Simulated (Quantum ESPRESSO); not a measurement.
## Iridium: vibrational entropy S against temperature, fitted and tested on a withheld row

The database entry behind the starting cell differs from later determinations by our own check (0.1 to 0.3 % short, probably kX units), so it need not match the best structure at ambient conditions.

System: Iridium, 1 Ir in the cell, space group Fm-3m. Cell as run: a = 2.694, b = 2.694, c = 2.694 Å, angles 60.0, 60.0, 60.0°, 1 atoms. From the study “Iridium (Fm-3m): electron-phonon coupling”.

Method: DFT LDA, scalar-relativistic, plane waves, PseudoDojo norm-conserving pseudopotentials (Quantum ESPRESSO 7.5). Settings shared by all rows: cutoff 68 Ry, 16×16×16 k-mesh, Marzari-Vanderbilt occupations, smearing width 0.02 Ry, 4×4×4 q-mesh, acoustic sum rule “crystal”, DOS mesh 20×20×20. These are harmonic frequencies at zero temperature: anharmonic shifts and linewidths and thermal expansion are left out. Spin-orbit coupling is left out, which can matter for the heavy elements here.

Harmonic thermodynamic functions per atom, summed over the density of states scaled to three modes an atom; melting is ignored.

The table, with one value held back:

| temperature (K) | vibrational entropy S (J/mol-atom/K) |
| --- | --- |
| 0 | 0.00 |
| 50 | 2.67 |
| 100 | 11.35 |
| 200 | 25.53 |
| 300 | 35.00 |
| 400 | ? |
| 500 | 47.41 |
| 600 | 51.90 |
| 700 | 55.71 |
| 800 | 59.01 |
| 900 | 61.94 |
| 1000 | 64.55 |

Q: Choose a law, fit it, and give the withheld vibrational entropy S (temperature = 400 K).

**Law.** At high temperature the harmonic entropy is S = 3R [ln(T/θ₀) + 1] + b/T², with kθ₀ the geometric mean of ħω, so S − 3R ln T is a straight line in 1/T² (3R = 24.943 J/(mol K), T in K). Only rows from 300 K up are used. In symbols, S − 3R ln T = c0 + c1 (10⁴/T²), with vibrational entropy S in J/mol-atom/K.

**Fit.** Least squares on 7 rows: the means are 0.0338953 for 10⁴/T² and -107.635 for S − 3R ln T; the sums about the means are Sxx = 0.00758787 and Sxy = 0.0358792. So c1 = Sxy/Sxx = 4.7285 and c0 = -107.635 − c1 × 0.0338953 = -107.796.

| temperature (K) | 10⁴/T² | S − 3R ln T | computed | fit | computed − fit |
| --- | --- | --- | --- | --- | --- |
| 300 | 0.11111 | -107.2717 | 35.00 | 35.001 | -0.001 |
| 500 | 0.04 | -107.6035 | 47.41 | 47.407 | 0.003 |
| 600 | 0.027778 | -107.6612 | 51.90 | 51.897 | 0.003 |
| 700 | 0.020408 | -107.6962 | 55.71 | 55.707 | 0.003 |
| 800 | 0.015625 | -107.7269 | 59.01 | 59.015 | -0.005 |
| 900 | 0.012346 | -107.7349 | 61.94 | 61.937 | 0.003 |
| 1000 | 0.01 | -107.7529 | 64.55 | 64.554 | -0.004 |

The intercept is 3R (1 − ln θ₀), so θ₀ = exp(1 − c0/3R) = 205 K, or 142 cm⁻¹.

**Prediction.** At temperature = 400 K, 10⁴/T² = 0.0625, the fit gives S − 3R ln T = -107.5005, so the law predicts 41.947 J/mol-atom/K. The computed value is 41.95 J/mol-atom/K, within one unit of its last digit of the prediction. The row lies between fitted rows, so this is an interpolation.

Wall times in the study that this comes from, which may hold more runs than are used here (LDA, Ir, 1 atom, k-mesh 16×16×16, cutoff 68 Ry, q-mesh 4×4×4), on shared hosts:

| program | run | hardware | wall time |
| --- | --- | --- | --- |
| Quantum ESPRESSO's ph.x | phonons by linear response | 4 MPI ranks of Arm Neoverse V1 | 57 min |
| Quantum ESPRESSO's matdyn.x | phonon density of states, Eliashberg function | 1 thread of Arm Neoverse V1 | 32 s |

Each time is that of one step. Some steps read the files of earlier runs, which need not all be listed here.

[Hosts, paths, dates, database ids (printed as entryN), source tags and the programs' standing remarks are cut or masked in the printed files.]
